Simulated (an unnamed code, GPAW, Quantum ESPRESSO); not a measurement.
**Angle-resolved view of monolayer PbBiIO2**

How far below the vacuum do the levels of monolayer PbBiIO2 lie, and where along the normal do they sit? Spin–orbit coupling is left out of the bands unless a step names it.

Main program and level: unnamed code, Quantum ESPRESSO 7.5 and GPAW 26.7.0; DFT, LDA, plane-wave PAW, default files, scalar-relativistic, in the first sound run; inputs show where later runs differ.

**1. Starting point**

The structure is tetragonal, space group I4mm (No. 107). Conventional cell: a = 4.073 Å, b = 4.073 Å, c = 13.883 Å, α = 90.00°, β = 90.00°, γ = 90.00°. Bi has 4 O at 2.31 Å and 4 I at 3.63 Å nearest. Pb has 4 O at 2.44 Å and 4 I at 3.69 Å nearest. Nearest to I lie 4 Bi at 3.63 Å and 4 Pb at 3.69 Å. Nearest to O lie 2 Bi at 2.31 Å and 2 Pb at 2.44 Å. Farther neighbours and most contacts between anions are not listed.

Structure file:

```cif
data_structure
_symmetry_space_group_name_H-M 'P 1'
_symmetry_Int_Tables_number 1
_cell_length_a 7.5155
_cell_length_b 7.5155
_cell_length_c 7.5155
_cell_angle_alpha 148.552
_cell_angle_beta 148.552
_cell_angle_gamma 45.071
_cell_volume 115.18
loop_
_atom_site_label
_atom_site_type_symbol
_atom_site_fract_x
_atom_site_fract_y
_atom_site_fract_z
_atom_site_occupancy
Bi1 Bi 0.33422 0.33422 0.00000 1
Pb2 Pb 0.65957 0.65957 0.00000 1
I3 I 0.99335 0.99335 0.00000 1
O4 O 0.25643 0.75643 0.50000 1
O5 O 0.75643 0.25643 0.50000 1
```

**2. The crystal that the slab is cut from**

The crystal itself, as given and without relaxation, is the reference for what the surface changes.

input.yaml

```yaml
crystal:
  lattice:
    - [-2.036731, 2.036731, 6.94164]
    - [2.036731, -2.036731, 6.94164]
    - [2.036731, 2.036731, -6.94164]
  atoms:
    - { symbol: Bi, position: [0.334222, 0.334222, 0.0] }
    - { symbol: Pb, position: [0.659568, 0.659568, 0.0] }
    - { symbol: I, position: [0.993347, 0.993347, 0.0] }
    - { symbol: O, position: [0.256431, 0.756431, 0.5] }
    - { symbol: O, position: [0.756431, 0.256431, 0.5] }
kpoints:
  mp_grid: { grid: [10, 10, 10] }
scf:
  occupations: { method: fermi_dirac, width: 0.02 }
  n_extra_bands: 12
hamiltonian:
  xc: lda
  pseudopotentials: { kind: paw }
output:
  forces: true
  stress: true
  efg: { contact_densities: true }
  dos:
    projected: true
    de: 0.05
    e_range: [-30, 12]
    nscf_kmesh: { grid: [14, 14, 14] }
```

Started as:

```bash
$ dft run input.yaml --threads 4 --pin off --max-ram 12288MiB --backend cpu --events-out ev --progress --plain --runs-dir out
```

Numbers of over 12 decimals in the logs are rounded to 6 here.

The program printed:

```text
basis.fft_grid_basis auto: the FFT boxes are laid along the combinations [[1, 0, 1], [0, 1, 1], [0, 0, 1]] of the cell's own vectors, 4.073, 4.073 and 7.516 Å long. The dense box has 30×30×54 points. Along the cell's own vectors, as sized, it would have 54×54×54, 3.24 times as many. Of the 8 symmetry operations that the crystal satisfies within crystal.symmetry.tolerance (time reversal apart; of a slab, those that ke [...]
scf.n_extra_bands = 12 over 29 filled bands (N_el = 58.0): the run solves 41 bands
I, Pb, Bi: output.efg is read without spin–orbit coupling, which moves field gradients at and beside such atoms by some per cent and up to a factor of two; PAW files take it under magnetization.noncollinear and magnetization.spin_orbit
Engine: dft, x86_64-unknown-linux-gnu
Pseudopotentials: kind: paw
Pseudopotential: Bi, paw, valence charge 15, recommended cutoff 420 eV (normal), Bi.paw
Pseudopotential: Pb, paw, valence charge 14, recommended cutoff 420 eV (normal), Pb.paw
Pseudopotential: I, paw, valence charge 17, recommended cutoff 420 eV (normal), I.paw
Pseudopotential: O, paw, valence charge 6, recommended cutoff 420 eV (normal), O.paw
Functional definition: SPW92
  exchange = slater_x
  correlation = pw_c
Crystal: 5 atoms, lattice volume = 115.183 Å³
Basis set: ecut = 420 eV, 2251 PW (Γ), FFT grids on a1+a3, a2+a3, a3
Bands: 41, of which v1, the nominal top of the filled ones, is band 29 counted from 1 (28 counted from 0)
Symmetry: 8 space group operations
Space group: I4mm (ITA 107), of the structure as read, at distance tolerance 4.9e-5 Å
k-points: 102 of 1000 (time reversal used)
Non-local potential: Bi, projectors of the file, l = 0: 2, l = 1: 2, l = 2: 2, l = 3: 2
Non-local potential: Pb, projectors of the file, l = 0: 2, l = 1: 2, l = 2: 2, l = 3: 2
Non-local potential: I, projectors of the file, l = 0: 2, l = 1: 2, l = 2: 2, l = 3: 2
Non-local potential: O, projectors of the file, l = 0: 2, l = 1: 2, l = 2: 1
PAW form: soft (Blöchl's): semilocal exchange-correlation on the pseudo side does not see the compensation charge
PAW frozen core: Bi, regenerated for the run's functional, and the local potential with it (the file was generated under x = pbe(κ = 0.804, μ = 0.219515), c = pbe(β = 0.066725))
PAW frozen core: Pb, regenerated for the run's functional, and the local potential with it (the file was generated under x = pbe(κ = 0.804, μ = 0.219515), c = pbe(β = 0.066725))
PAW frozen core: I, regenerated for the run's functional, and the local potential with it (the file was generated under x = pbe(κ = 0.804, μ = 0.219515), c = pbe(β = 0.066725))
PAW frozen core: O, regenerated for the run's functional, and the local potential with it (the file was generated under x = pbe(κ = 0.804, μ = 0.219515), c = pbe(β = 0.066725))
PAW one-centre angular grid: Bi, 590 points (default); XC on 64 Gauss nodes
PAW one-centre angular grid: Pb, 590 points (default); XC on 64 Gauss nodes
PAW one-centre angular grid: I, 590 points (default); XC on 64 Gauss nodes
PAW one-centre angular grid: O, 110 points (default); XC on 64 Gauss nodes
Initial density: superposition of atomic densities (neutral atoms: chi_scale 0, normalization atom), corrected by the library's trained network
Initial wavefunctions: pseudopotential atomic-orbital guess
Functional: x = slater, c = lda
SCF iter   1: F=—  HF=-32154.993170 eV  |F-HF|=—  |Δ(HF+E_count)|=         —  Δρ=1.25e-2  dr2=1.74e-1  ethr=1.77e-3  ⟨swp⟩=7.9  Hψ=21753  notcnv=0  defer=112
preconditioner: auto → Resta (q_TF=auto, 2.433 Å⁻¹)  ε∞=2.7  [insulator: Δε(μ)=1.560 eV  Ē_g=18.231 eV  σ=0.020 eV  W_gap=1.00  n_scr=32 (ndim 8)  ℏωp=24.0 eV  f_vac=0.011  D(μ)=0.00/eV (n_scr^D=0)  ε∞_Penn≈2.7]
SCF iter   2: F=—  HF=-32154.966984 eV  |F-HF|=—  |Δ(HF+E_count)|=   2.62e-2  Δρ=7.62e-3  dr2=7.05e-2  ethr=3.00e-4  ⟨swp⟩=2.9  Hψ=7888  notcnv=0  defer=514
SCF iter   3: F=—  HF=-32154.954287 eV  |F-HF|=—  |Δ(HF+E_count)|=   1.27e-2  Δρ=1.98e-3  dr2=3.89e-3  ethr=1.22e-4  ⟨swp⟩=2.2  Hψ=5226  notcnv=0  defer=514
SCF iter   4: F=—  HF=-32154.953189 eV  |F-HF|=—  |Δ(HF+E_count)|=   1.10e-3  Δρ=4.79e-4  dr2=2.24e-4  ethr=6.70e-6  ⟨swp⟩=2.4  Hψ=6741  notcnv=0  defer=514
SCF iter   5: F=—  HF=-32154.953153 eV  |F-HF|=—  |Δ(HF+E_count)|=   3.55e-5  Δρ=7.85e-5  dr2=6.81e-6  ethr=3.86e-7  ⟨swp⟩=2.2  Hψ=4625  notcnv=0  defer=514
SCF iter   6: F=—  HF=-32154.953153 eV  |F-HF|=—  |Δ(HF+E_count)|=   8.01e-7  Δρ=2.18e-5  dr2=4.62e-7  ethr=1.17e-8  ⟨swp⟩=2.5  Hψ=5913  notcnv=0  defer=514
SCF iter   7: F=-32154.953153 eV  HF=-32154.953153 eV  |F-HF|=3.01e-9  |Δ(HF+E_count)|=   1.41e-7  Δρ=3.29e-6  dr2=1.56e-8  ethr=1.72e-10  ⟨swp⟩=13.3  Hψ=24595  notcnv=0
SCF 1 converged in 7 iterations: F = -32154.953153 eV  dr2 = 1.56e-8
  greatest PAW one-centre occupation: 1.000 electrons in one spin orbital (limit 2), on the I atom at site 2 (counted from 0), in its partial waves of l = 2
NSCF: frozen V_eff on 244 k-points
SCF converged after 7 iterations
Free energy (F): -32154.953153 eV
Harris-Foulkes:  -32154.953153 eV  (|F-HF|=3.01e-9)
Internal energy: -32154.953153 eV  (E = F + TS)
E sigma→0 (E₀):  -32154.953153 eV
Fermi energy:    8.473848 eV
--- Per-component energies (eV) ---
  E_band       = -525.013856
  E_kinetic    = 1123.342226
  E_local      = -5204.654637  (includes V_loc(G=0)·N_el)
  E_nonlocal   = 936.215449
  E_hartree    = 2164.293948
  E_xc         = -641.632105
  E_vxc        = -592.666202  (∫ρ·V_xc dr)
  E_paw        = -25407.293744  (= ΣΔE_a)
  E_vpaw       = -1115.849361  (= ΣTr[D̂ρ^β])
  E_aug_tail   = 0.004662  (compensation charges beyond the density's cutoff)
  E_ewald      = -5126.121410
  E_core_change = 0.892460  (= ΣΔE_core)
  E_smearing   = -0.000000  (= −TS)
  E_closure    = 0.000000  (closes the sum)
  Σ components = -32154.953153   (vs F -32154.953153, Δ=0.00e0)
--- Forces (eV/Å), atoms counted from 1 ---
  atom   1  Bi    -0.00000000     0.00000000    -0.63353148
  atom   2  Pb     0.00000000     0.00000000     0.63774275
  atom   3  I     -0.00000000     0.00000000    -0.09278331
  atom   4  O     -0.00000000     0.00000000     0.04429817
  atom   5  O      0.00000000    -0.00000000     0.04429817
  max |Σ_I F_I| component: 2.43e-5 eV/Å
--- Stress (GPa, compression-positive) ---
       -5.937428       0.000000      -0.000000
        0.000000      -5.937428      -0.000000
       -0.000000      -0.000000      -4.800484
  P = ⅓ Tr σ = -5.5584 GPa (-55.584 kbar)
--- PAW observables at the nuclei: V_zz in 10²¹ V/m², potentials from the cell's mean, atoms counted from 1 ---
  atom   1  Bi V_zz =    -9.917081   η = 0.0000   by run symmetry: allowed
            electrostatic potential = -17828.638465 V   contact ρ = 17837826.115684 e/Å³
  atom   2  Pb V_zz =   -13.071028   η = 0.0000   by run symmetry: allowed
            electrostatic potential = -17478.816815 V   contact ρ = 16469287.191193 e/Å³
  atom   3  I  V_zz =    +7.440178   η = 0.0000   by run symmetry: allowed
            electrostatic potential = -8891.286295 V   contact ρ = 1597657.839365 e/Å³
  atom   4  O  V_zz =    +4.546185   η = 0.5541   by run symmetry: allowed
            electrostatic potential = -625.469812 V   contact ρ = 2127.548340 e/Å³
  atom   5  O  V_zz =    +4.546185   η = 0.5541   by run symmetry: allowed
            electrostatic potential = -625.469812 V   contact ρ = 2127.548340 e/Å³
--- Band table (eV; the first three rows and the last of 102) ---
  k-point 0: bands = [... 25 lower, 6.1006, 7.1160, 7.1280, 7.1280, 9.2759, 11.9758, 12.6631, 12.6631, ... 8 higher]
  k-point 1: bands = [... 25 lower, 6.2927, 6.8409, 6.9886, 7.3068, 9.8961, 11.7636, 12.1290, 12.6652, ... 8 higher]
  k-point 2: bands = [... 25 lower, 6.4553, 6.6582, 6.9907, 7.3653, 10.1949, 11.5242, 11.8860, 12.3407, ... 8 higher]
  k-point 101: bands = [... 25 lower, 6.2922, 7.2017, 7.2632, 7.2632, 9.3559, 11.4157, 11.8175, 11.8175, ... 8 higher]
```

Wall time 27 s (4 threads of Intel Xeon Platinum 8375C at 2.90GHz (Ice Lake), shared host); peak memory 0.95 GiB; 1.7 min of CPU time.

Reading the cycles: dr2 is the Hartree energy of the density residual (eV), the measure of convergence; HF is the Harris–Foulkes estimate of the energy, which meets the free energy F at convergence.

Numbers from this step:

```
free energy                                    : -32154.9532 eV
Fermi energy                                   : 8.474 eV
symmetry operations                            : 8
pressure                                       : -5.558 GPa
gap on the k-mesh                              : 1.671 eV
zero of energy                                 : valence-band maximum
share of occupied states in no projected shell : 0.0036 of the occupied states in the window
```

Recipe: projected DOS times atomic cross section and asymmetry factor (linear light, 0° from the polarisation), occupied states only, Fermi edge at 77 K, a Lorentzian width of 0.2 eV growing by 0.03 eV per eV of binding energy, and a resolution of 0.6 eV. Curves are cut 10 eV under the photon energy, above any shell that the free atom's threshold puts out of reach, or at the lower edge of the window: 10.2 eV at 21.2 eV, 23.7 eV at 100 eV, 23.7 eV at 1486.7 eV, 23.7 eV at 5414.7 eV and 23.7 eV at 8047.8 eV. Matrix elements of the solid and inelastic losses aren't modelled, nor non-dipole terms, which matter above 3 keV.

How the area divides among the shells (%):

| shell | 21.2 eV | 100 eV | 1486.7 eV | 5414.7 eV | 8047.8 eV |
| --- | --- | --- | --- | --- | --- |
| Bi 6s | 1.6 | 0.2 | 1.4 | 2.8 | 4.1 |
| Bi 6p | 7.1 | 0.2 | 0.8 | 1.6 | 2.1 |
| Bi 5d | 0.0 | 35.1 | 43.4 | 42.9 | 40.6 |
| Pb 6s | 1.3 | 0.2 | 1.2 | 2.4 | 3.6 |
| Pb 6p | 3.6 | 0.1 | 0.5 | 0.9 | 1.2 |
| Pb 5d | 0.0 | 29.8 | 39.6 | 37.9 | 35.5 |
| I 5s | 0.0 | 0.9 | 2.6 | 4.0 | 5.4 |
| I 5p | 32.8 | 0.4 | 5.2 | 5.3 | 5.6 |
| O 2s | 0.0 | 9.5 | 4.8 | 2.1 | 1.9 |
| O 2p | 53.7 | 23.6 | 0.4 | 0.0 | 0.0 |

Cross sections used, in Mb an electron:

| shell | 21.2 eV | 100 eV | 1486.7 eV | 5414.7 eV | 8047.8 eV |
| --- | --- | --- | --- | --- | --- |
| Bi 6s | 0.44 | 0.016 | 5.5e-4 | 6.3e-5 | 3.0e-5 |
| Bi 6p | 1.4 | 0.019 | 3.6e-4 | 3.9e-5 | 1.7e-5 |
| Bi 5d | - | 0.42 | 0.0041 | 2.3e-4 | 7.5e-5 |
| Pb 6s | 0.31 | 0.014 | 4.9e-4 | 5.5e-5 | 2.6e-5 |
| Pb 6p | 0.99 | 0.014 | 2.8e-4 | 3.0e-5 | 1.3e-5 |
| Pb 5d | - | 0.35 | 0.0037 | 2.0e-4 | 6.5e-5 |
| I 5s | - | 0.046 | 9.6e-4 | 8.5e-5 | 3.8e-5 |
| I 5p | 1.9 | 0.024 | 7.5e-4 | 4.8e-5 | 1.8e-5 |
| O 2s | - | 0.26 | 9.4e-4 | 2.4e-5 | 7.3e-6 |
| O 2p | 2.7 | 0.29 | 6.3e-5 | 4.6e-7 | 9.4e-8 |

(Part 1 of 9 ends here.)

[Logs are printed without paths, hosts, clocks, repeated set-up lines and the standing remarks that a program may print on its own settings, such as how far it seeks lower states.]

[Hosts, paths, dates, database ids (printed as entryN), source tags and the programs' standing remarks are cut or masked in the printed files.]

[Maps of the electrostatic potential energy from the unnamed code leave out the sawtooth potential of an applied field or a dipole correction, so their vacuum need not be flat; work functions include it.]
